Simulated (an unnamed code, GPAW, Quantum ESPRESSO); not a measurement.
# Li2HfF6: valence-band photoemission, part 2 of 7

Aim: the valence spectrum of Li2HfF6 from He I to hard X-rays, and which orbitals make each feature.

unnamed code, Quantum ESPRESSO 7.5 and GPAW 26.7.0; DFT, PBEsol, plane-wave PAW, default files, scalar-relativistic (the session's first sound run).

So far: Starting point; Self-consistent run, DOS and bands.

### 2. Self-consistent run, DOS and bands (continued)

How the area divides among the shells (%):

| shell | 21.2 eV | 40.8 eV | 1486.7 eV | 5950 eV | 8047.8 eV |
| --- | --- | --- | --- | --- | --- |
| Hf 5p | 0.0 | 0.5 | 0.5 | 4.5 | 6.8 |
| Hf 5d | 8.9 | 3.4 | 1.6 | 5.7 | 6.5 |
| Hf 4f | 0.0 | 1.8 | 81.6 | 54.4 | 44.9 |
| F 2s | 0.0 | 4.7 | 13.0 | 32.5 | 38.7 |
| F 2p | 90.8 | 89.4 | 3.3 | 2.1 | 1.8 |

Cross sections used, in Mb an electron:

| shell | 21.2 eV | 40.8 eV | 1486.7 eV | 5950 eV | 8047.8 eV |
| --- | --- | --- | --- | --- | --- |
| Hf 5p | - | 1.2 | 0.0023 | 1.7e-4 | 8.9e-5 |
| Hf 5d | 4.4 | 1.1 | 1.0e-3 | 3.1e-5 | 1.2e-5 |
| Hf 4f | - | 0.078 | 0.0073 | 4.2e-5 | 1.2e-5 |
| F 2s | - | 0.25 | 0.0014 | 3.0e-5 | 1.2e-5 |
| F 2p | 2.0 | 1.6 | 1.3e-4 | 6.9e-7 | 2.1e-7 |

At this level the gap is 7.52 eV on the path.

### 3. With spin–orbit coupling

This step: DFT, PBEsol, plane-wave PAW, default files, with spin-orbit coupling (unnamed code).

Spin–orbit coupling splits and shifts levels of heavy atoms, so the bands are solved again with spinors.

input.yaml reads:

```yaml
crystal:
  lattice:
    - [4.9748, 0.0, 0.0]
    - [-2.4874, 4.3083031787, 0.0]
    - [0.0, 0.0, 4.6449]
  atoms:
    - { symbol: Hf, position: [0.0, 0.0, 0.0] }
    - { symbol: F, position: [0.0, 0.6722, 0.7446] }
    - { symbol: F, position: [0.3278, 0.3278, 0.7446] }
    - { symbol: F, position: [0.6722, 0.0, 0.7446] }
    - { symbol: F, position: [0.3278, 0.0, 0.2554] }
    - { symbol: F, position: [0.6722, 0.6722, 0.2554] }
    - { symbol: F, position: [0.0, 0.3278, 0.2554] }
    - { symbol: Li, position: [0.6666666667, 0.3333333333, 0.5] }
    - { symbol: Li, position: [0.3333333333, 0.6666666667, 0.5] }
kpoints:
  mp_grid: { grid: [6, 6, 6] }
  band_path:
    path:
      - [[0.0, 0.0, 0.0], [0.5, 0.0, 0.0], [0.333333, 0.333333, 0.0], [0.0, 0.0, 0.0], [0.0, 0.0, 0.5], [0.5, 0.0, 0.5], [0.333333, 0.333333, 0.5], [0.0, 0.0, 0.5]]
      - [[0.5, 0.0, 0.5], [0.5, 0.0, 0.0]]
      - [[0.333333, 0.333333, 0.5], [0.333333, 0.333333, 0.0]]
    npoints: 10
scf:
  occupations: { method: fermi_dirac, width: 0.02 }
  n_extra_bands: 44
hamiltonian:
  xc: pbesol
  pseudopotentials: { kind: paw_fr }
output:
  forces: true
  stress: true
  dos:
    projected: true
    de: 0.05
    e_range: [-28, 12]
    nscf_kmesh: { grid: [12, 12, 10] }
    method: { smearing: { sigma: 0.08, scheme: gaussian } }
  fatbands: true
magnetization:
  noncollinear: true
  spin_orbit: true
```

On the command line:

```console
> dft run input.yaml --threads 2 --pin off --max-ram 6144MiB --backend cpu --events-out ev --progress --plain --runs-dir out
```

Numbers of over 12 decimals in the logs are rounded to 6 here.

What it wrote:

```text
[...]
non-collinear run that drives no moment, with spin-orbit: no starting moment large enough to seed its density (crystal.atoms[].spin), no starting occupations that ask for one, no magnetisation constraint and no magnetic field, so the semilocal B_xc is pinned to zero
Crystal: 9 atoms, lattice volume = 99.554 Å³
Basis set: ecut = 420 eV, 1941 PW (Γ), exchange–correlation on 72×72×64 points (8 copies of the dense FFT grid, shifted against one another)
Bands: 118, of which v1, the nominal top of the filled ones, is band 74 counted from 1 (73 counted from 0)
Symmetry: 12 space group operations + 12 with time reversal
[...]
k-points: 34 of 216
Projection manifold: j_resolved (fully-relativistic pseudo-atomic orbitals)
[...]
SCF iter   1: F=—  HF=-20864.482614 eV  |F-HF|=—  |Δ(HF+E_count)|=         —  Δρ=3.08e-1  dr2=1.50e2  dr2_m=0.00e0 (ungated)  ethr=3.10e-3  |M|=0.00e0 ∫|m|=0.00e0 μB  |m|>n=0.0e0 m-floor=0.0e0 τ_xc=0.0e0  β_m=0.30  ⟨swp⟩=5.8  Hψ=8711  notcnv=0  defer=808
[...]
spin=Noncollinear: Resta preconditioning applied to the charge; magnetization (m_x, m_y, m_z) channels mix plain (no charge-response kernel on spin).
SCF iter   2: F=—  HF=-20841.276543 eV  |F-HF|=—  |Δ(HF+E_count)|=    2.32e1  Δρ=7.97e-2  dr2=4.49e0  dr2_m=0.00e0 (ungated)  ethr=3.10e-3  |M|=0.00e0 ∫|m|=0.00e0 μB  |m|>n=0.0e0 m-floor=0.0e0 τ_xc=0.0e0  β_m=0.30  ⟨swp⟩=4.0  Hψ=4654  notcnv=0  defer=1282
[...]
SCF iter  10: F=-20839.079602 eV  HF=-20839.079602 eV  |F-HF|=1.86e-8  |Δ(HF+E_count)|=   3.99e-8  Δρ=3.06e-6  dr2=1.07e-8  dr2_m=0.00e0 (ungated)  ethr=1.35e-10  |M|=0.00e0 ∫|m|=0.00e0 μB  |m|>n=0.0e0 m-floor=0.0e0 τ_xc=0.0e0  ⟨swp⟩=10.1  Hψ=12715  notcnv=0
SCF 1 converged in 10 iterations: F = -20839.079602 eV  dr2 = 1.07e-8
[...]
NSCF: frozen V_eff on 93 k-points
[...]
SCF converged after 10 iterations
Magnetization: |M| = 0.0000 μB,  M = (+0.0000, +0.0000, +0.0000) μB
Absolute magnetization: 0.0000 μB (∫|m|)
  site 0: m = (+0.0000, +0.0000, +0.0000) μB, |m| = 0.0000 μB  (R = 0.83 Å)
  site 1: m = (+0.0000, +0.0000, +0.0000) μB, |m| = 0.0000 μB  (R = 0.83 Å)
  site 2: m = (+0.0000, +0.0000, +0.0000) μB, |m| = 0.0000 μB  (R = 0.83 Å)
  site 3: m = (+0.0000, +0.0000, +0.0000) μB, |m| = 0.0000 μB  (R = 0.83 Å)
  site 4: m = (+0.0000, +0.0000, +0.0000) μB, |m| = 0.0000 μB  (R = 0.83 Å)
  site 5: m = (+0.0000, +0.0000, +0.0000) μB, |m| = 0.0000 μB  (R = 0.83 Å)
  site 6: m = (+0.0000, +0.0000, +0.0000) μB, |m| = 0.0000 μB  (R = 0.83 Å)
  site 7: m = (+0.0000, +0.0000, +0.0000) μB, |m| = 0.0000 μB  (R = 0.83 Å)
  site 8: m = (+0.0000, +0.0000, +0.0000) μB, |m| = 0.0000 μB  (R = 0.83 Å)
Free energy (F): -20839.079602 eV
[...]
Internal energy: -20839.079602 eV  (E = F + TS)
E sigma→0 (E₀):  -20839.079602 eV
Fermi energy:    6.689391 eV
[...]
--- Forces (eV/Å), atoms counted from 1 ---
  atom   1  Hf     0.00000000     0.00000000     0.00000000
  atom   2  F     -0.05718353     0.09904478     0.08167914
  atom   3  F     -0.05718353    -0.09904478     0.08167914
  atom   4  F      0.11436706    -0.00000000     0.08167914
  atom   5  F     -0.11436706    -0.00000000    -0.08167914
  atom   6  F      0.05718353     0.09904478    -0.08167914
  atom   7  F      0.05718353    -0.09904478    -0.08167914
  atom   8  Li     0.00000000     0.00000000     0.00000000
  atom   9  Li    -0.00000000    -0.00000000    -0.00000000
  max |Σ_I F_I| component: 4.19e-17 eV/Å
--- Stress (GPa, compression-positive) ---
       -1.011295      -0.000000      -0.000000
       -0.000000      -1.011295       0.000000
       -0.000000       0.000000      -1.327703
  P = ⅓ Tr σ = -1.1168 GPa (-11.168 kbar)
--- Band table (eV; the first three rows and the last of 34) ---
  k-point 0: bands = [... 70 lower, 2.9110, 2.9110, 2.9736, 2.9736, 10.6827, 10.6827, 10.7074, 10.7074, ... 40 higher]
  k-point 1: bands = [... 70 lower, 2.8673, 2.8673, 2.8996, 2.8996, 10.6651, 10.6651, 10.7264, 10.7264, ... 40 higher]
  k-point 2: bands = [... 70 lower, 2.8638, 2.8638, 2.8892, 2.8892, 10.6286, 10.6286, 10.7513, 10.7513, ... 40 higher]
  k-point 33: bands = [... 70 lower, 2.8256, 2.8256, 2.8286, 2.8286, 10.4995, 10.4995, 10.5023, 10.5023, ... 40 higher]
```

Wall time 9.4 min (2 threads of Arm Neoverse V1, shared host); peak memory 1.9 GiB; 19 min of CPU time.

Numbers from this step:

| Quantity | Value |
| --- | --- |
| free energy | -20839.0796 eV |
| Fermi energy | 6.689 eV |
| pressure | -1.117 GPa |
| gap on the k-mesh | 7.446 eV |
| share of occupied states in no projected shell | 0.0035 of the occupied states in the window |
| gap on the path | 7.446 eV |
| least direct gap on the path | 7.558 eV |

The electronic bands at the labelled points (eV, zero at the valence-band maximum; v1 is the highest filled band, c1 the lowest empty one):

| point | v4 | v3 | v2 | v1 |
| --- | --- | --- | --- | --- |
| Γ | -0.06 | -0.06 | 0.00 | 0.00 |
| halfway | -0.11 | -0.11 | -0.04 | -0.04 |
| M | -0.16 | -0.16 | -0.12 | -0.12 |
| halfway | -0.15 | -0.15 | -0.12 | -0.12 |
| K | -0.13 | -0.13 | -0.13 | -0.13 |
| halfway | -0.10 | -0.10 | -0.06 | -0.06 |
| Γ | -0.06 | -0.06 | 0.00 | 0.00 |
| halfway | -0.11 | -0.11 | -0.08 | -0.08 |
| A | -0.06 | -0.06 | -0.05 | -0.05 |
| halfway | -0.16 | -0.16 | -0.11 | -0.11 |
| L | -0.31 | -0.31 | -0.23 | -0.23 |
| halfway | -0.28 | -0.28 | -0.26 | -0.26 |
| H | -0.31 | -0.31 | -0.29 | -0.29 |
| halfway | -0.19 | -0.19 | -0.13 | -0.13 |
| A | -0.06 | -0.06 | -0.05 | -0.05 |
| jump to L | -0.31 | -0.31 | -0.23 | -0.23 |
| halfway | -0.19 | -0.19 | -0.11 | -0.11 |
| M | -0.16 | -0.16 | -0.12 | -0.12 |
| jump to H | -0.31 | -0.31 | -0.29 | -0.29 |
| halfway | -0.12 | -0.12 | -0.11 | -0.11 |
| K | -0.13 | -0.13 | -0.13 | -0.13 |

Of the projections kept (Hf d, Hf f, F p, not projected), the largest for each band there; the rest of the weight can lie on other orbitals:

| point | v4 | v3 | v2 | v1 |
| --- | --- | --- | --- | --- |
| Γ | F p 0.99 | F p 0.99 | F p 0.99 | F p 0.99 |
| M | F p 0.98 | F p 0.98 | F p 0.99 | F p 0.99 |
| K | F p 0.98 | F p 0.98 | F p 0.98 | F p 0.98 |
| Γ | F p 0.99 | F p 0.99 | F p 0.99 | F p 0.99 |
| A | F p 0.99 | F p 0.99 | F p 0.99 | F p 0.99 |
| L | F p 1.00 | F p 1.00 | F p 0.99 | F p 0.99 |

This run's widths, added to any smearing of the DOS itself: Gaussian 0.1 eV, Lorentzian 0.1 eV plus 0.08 an eV of depth. The intensity by binding energy, zero at the valence-band maximum; values in % of the maximum within 13 eV:

| binding energy (eV) | 21.2 eV | 100 eV | 1486.7 eV | 5950 eV | 8047.8 eV |
| --- | --- | --- | --- | --- | --- |
| -1 | 1.50 | 1.52 | 0.380 | 0.575 | 0.709 |
| 0 | 45.5 | 45.5 | 2.25 | 2.76 | 3.31 |
| 1 | 69.1 | 67.2 | 4.03 | 7.02 | 9.13 |
| 2 | 48.9 | 41.6 | 3.92 | 12.2 | 16.9 |
| 3 | 38.5 | 31.9 | 3.62 | 11.9 | 16.9 |
| 4 | 2.50 | 2.43 | 1.54 | 2.20 | 2.62 |
| 5 | 0.844 | 1.27 | 2.43 | 2.79 | 3.03 |
| 6 | 0.441 | 1.56 | 5.35 | 5.66 | 5.87 |
| 7 | - | 5.25 | 23.4 | 23.6 | 23.8 |
| 8 | - | 14.0 | 64.8 | 65.0 | 65.1 |
| 9 | - | 8.52 | 39.4 | 39.7 | 39.9 |
| 10 | - | 5.60 | 25.6 | 26.0 | 26.3 |
| 11 | - | 1.42 | 5.71 | 6.36 | 6.82 |
| 12 | - | 0.794 | 2.61 | 3.46 | 4.06 |
| 13 | - | 0.640 | 1.64 | 2.77 | 3.58 |
| 14 | - | 0.654 | 1.28 | 2.87 | 4.00 |
| 15 | - | 0.807 | 1.23 | 3.61 | 5.31 |
| 16 | - | 1.19 | 1.47 | 5.44 | 8.28 |
| 17 | - | 2.17 | 2.34 | 10.1 | 15.8 |
| 18 | - | 5.37 | 5.38 | 25.7 | 40.4 |
| 19 | - | 14.1 | 13.7 | 66.5 | 104 |
| 20 | - | 12.6 | 12.0 | 55.2 | 85.1 |
| 21 | - | 4.41 | 4.27 | 19.3 | 29.7 |

Spectra as before, but with a recipe of its own (widths, and in some runs the light), which changes peak heights and what is resolved: Gaussian 0.1 eV, Lorentzian 0.1 eV plus 0.08 times the binding energy, linear light, analyser at 0°, Fermi edge at 20 K; some photon energies differ too.

Side by side:

| quantity | this run | base run | difference |
| --- | --- | --- | --- |
| gap on the path (eV) | 7.4463 | 7.5215 | -0.0752 |
| least direct gap on the path (eV) | 7.5578 | 7.6298 | -0.0720 |
| gap on the k-mesh (eV) | 7.4463 | 7.5215 | -0.0752 |

The two runs differ clearly in the gap on the path: 7.45 eV against 7.52 eV.

### 4. With LDA

This step: DFT, LDA, plane-wave PAW, default files, scalar-relativistic (unnamed code).

The run is repeated with LDA on the same cell, to see how much the levels hang on the functional.

input.yaml: that of step 3 with these lines changed.

```diff
@@ -25,6 +25,6 @@
   occupations: { method: fermi_dirac, width: 0.02 }
-  n_extra_bands: 44
+  n_extra_bands: 22
 hamiltonian:
-  xc: pbesol
-  pseudopotentials: { kind: paw_fr }
+  xc: lda
+  pseudopotentials: { kind: paw }
 output:
@@ -37,6 +37,2 @@
     nscf_kmesh: { grid: [12, 12, 10] }
-    method: { smearing: { sigma: 0.08, scheme: gaussian } }
   fatbands: true
-magnetization:
-  noncollinear: true
-  spin_orbit: true
```

What it wrote:

```text
[...]
Crystal: 9 atoms, lattice volume = 99.554 Å³
Basis set: ecut = 420 eV, 1941 PW (Γ)
Bands: 59, of which v1, the nominal top of the filled ones, is band 37 counted from 1 (36 counted from 0)
Symmetry: 12 space group operations
[...]
k-points: 34 of 216
[...]
SCF iter   1: F=—  HF=-20657.277466 eV  |F-HF|=—  |Δ(HF+E_count)|=         —  Δρ=2.22e-2  dr2=3.64e-1  ethr=1.77e-3  ⟨swp⟩=5.9  Hψ=8119  notcnv=0  defer=84
[...]
SCF iter   7: F=-20657.167248 eV  HF=-20657.167248 eV  |F-HF|=6.96e-9  |Δ(HF+E_count)|=   1.23e-7  Δρ=5.20e-6  dr2=2.06e-8  ethr=1.35e-10  ⟨swp⟩=10.4  Hψ=10794  notcnv=0
SCF 1 converged in 7 iterations: F = -20657.167248 eV  dr2 = 2.06e-8
[...]
SCF converged after 7 iterations
Free energy (F): -20657.167248 eV
[...]
Internal energy: -20657.167248 eV  (E = F + TS)
E sigma→0 (E₀):  -20657.167248 eV
Fermi energy:    6.362520 eV
[...]
--- Forces (eV/Å), atoms counted from 1 ---
  atom   1  Hf    -0.00000000    -0.00000000     0.00000000
  atom   2  F     -0.11888561     0.20591592     0.12012692
  atom   3  F     -0.11888561    -0.20591592     0.12012692
  atom   4  F      0.23777122     0.00000000     0.12012692
  atom   5  F     -0.23777122     0.00000000    -0.12012692
  atom   6  F      0.11888561     0.20591592    -0.12012692
  atom   7  F      0.11888561    -0.20591592    -0.12012692
  atom   8  Li    -0.00000000     0.00000000     0.00000000
  atom   9  Li     0.00000000    -0.00000000    -0.00000000
  max |Σ_I F_I| component: 8.33e-17 eV/Å
--- Stress (GPa, compression-positive) ---
       -6.013412      -0.000000      -0.000000
        0.000000      -6.013412       0.000000
       -0.000000       0.000000      -6.364415
  P = ⅓ Tr σ = -6.1304 GPa (-61.304 kbar)
--- Band table (eV; the first three rows and the last of 34) ---
  k-point 0: bands = [... 33 lower, 2.3484, 2.5727, 2.5727, 2.6511, 10.4095, 10.4130, 10.4130, 10.7101, ... 18 higher]
  k-point 1: bands = [... 33 lower, 2.4197, 2.4197, 2.5626, 2.5626, 10.3937, 10.3937, 10.4481, 11.0021, ... 18 higher]
  k-point 2: bands = [... 33 lower, 2.5358, 2.5358, 2.5563, 2.5563, 10.3538, 10.3538, 10.5291, 11.7047, ... 18 higher]
  k-point 33: bands = [... 33 lower, 2.2179, 2.4729, 2.5036, 2.5036, 10.2005, 10.2123, 10.2123, 13.3240, ... 18 higher]
```

Run time: 34 s. Hardware: 2 threads; peak memory 0.65 GiB.

This step gave:

```
free energy                                    : -20657.1672 eV
Fermi energy                                   : 6.363 eV
pressure                                       : -6.130 GPa
gap on the k-mesh                              : 7.426 eV
share of occupied states in no projected shell : 0.0036 of the occupied states in the window
gap on the path                                : 7.426 eV
least direct gap on the path                   : 7.536 eV
```

The electronic bands at the labelled points (eV, zero at the valence-band maximum; v1 is the highest filled band, c1 the lowest empty one):

| point | v4 | v3 | v2 | v1 |
| --- | --- | --- | --- | --- |
| Γ | -0.30 | -0.08 | -0.08 | 0.00 |
| halfway | -0.45 | -0.26 | -0.11 | -0.04 |
| M | -0.36 | -0.27 | -0.16 | -0.11 |
| halfway | -0.32 | -0.20 | -0.15 | -0.12 |
| K | -0.28 | -0.14 | -0.13 | -0.13 |
| halfway | -0.39 | -0.37 | -0.10 | -0.06 |
| Γ | -0.30 | -0.08 | -0.08 | 0.00 |
| halfway | -0.17 | -0.17 | -0.10 | -0.10 |
| A | -0.10 | -0.10 | -0.05 | -0.05 |
| halfway | -0.27 | -0.22 | -0.16 | -0.11 |
| L | -0.33 | -0.32 | -0.31 | -0.23 |
| halfway | -0.36 | -0.33 | -0.28 | -0.26 |
| H | -0.35 | -0.35 | -0.30 | -0.30 |
| halfway | -0.32 | -0.23 | -0.18 | -0.13 |
| A | -0.10 | -0.10 | -0.05 | -0.05 |
| jump to L | -0.33 | -0.32 | -0.31 | -0.23 |
| halfway | -0.34 | -0.33 | -0.18 | -0.10 |
| M | -0.36 | -0.27 | -0.16 | -0.11 |
| jump to H | -0.35 | -0.35 | -0.30 | -0.30 |
| halfway | -0.41 | -0.25 | -0.11 | -0.11 |
| K | -0.28 | -0.14 | -0.13 | -0.13 |

Of the projections kept (Hf d, Hf f, F p, not projected), the largest for each band there; the rest of the weight can lie on other orbitals:

| point | v4 | v3 | v2 | v1 |
| --- | --- | --- | --- | --- |
| Γ | F p 0.99 | F p 0.99 | F p 0.99 | F p 0.99 |
| M | F p 0.98 | F p 0.99 | F p 0.98 | F p 0.99 |
| K | F p 0.99 | F p 1.00 | F p 0.98 | F p 0.98 |
| Γ | F p 0.99 | F p 0.99 | F p 0.99 | F p 0.99 |
| A | F p 0.99 | F p 0.99 | F p 0.99 | F p 0.99 |
| L | F p 0.99 | F p 1.00 | F p 0.99 | F p 0.99 |

Side by side:

| quantity | this run | base run | difference |
| --- | --- | --- | --- |
| gap on the path (eV) | 7.426 | 7.5215 | -0.0955 |
| least direct gap on the path (eV) | 7.5361 | 7.6298 | -0.0937 |
| gap on the k-mesh (eV) | 7.4260 | 7.5215 | -0.0954 |

The two runs differ clearly in the gap on the path: 7.43 eV against 7.52 eV.

At this level the gap is 7.43 eV on the path.

(Continued in part 3 of 7.)

[Logs are printed without paths, hosts, clocks, repeated set-up lines and the standing remarks that a program may print on its own settings, such as how far it seeks lower states.]

[Hosts, paths, dates, database ids (printed as entryN), source tags and the programs' standing remarks are cut or masked in the printed files.]

[Maps of the electrostatic potential energy from the unnamed code leave out the sawtooth potential of an applied field or a dipole correction, so their vacuum need not be flat; work functions include it.]

[Peak lists hold at most the 14 tallest peaks of each spectrum; further lines can be left out.]
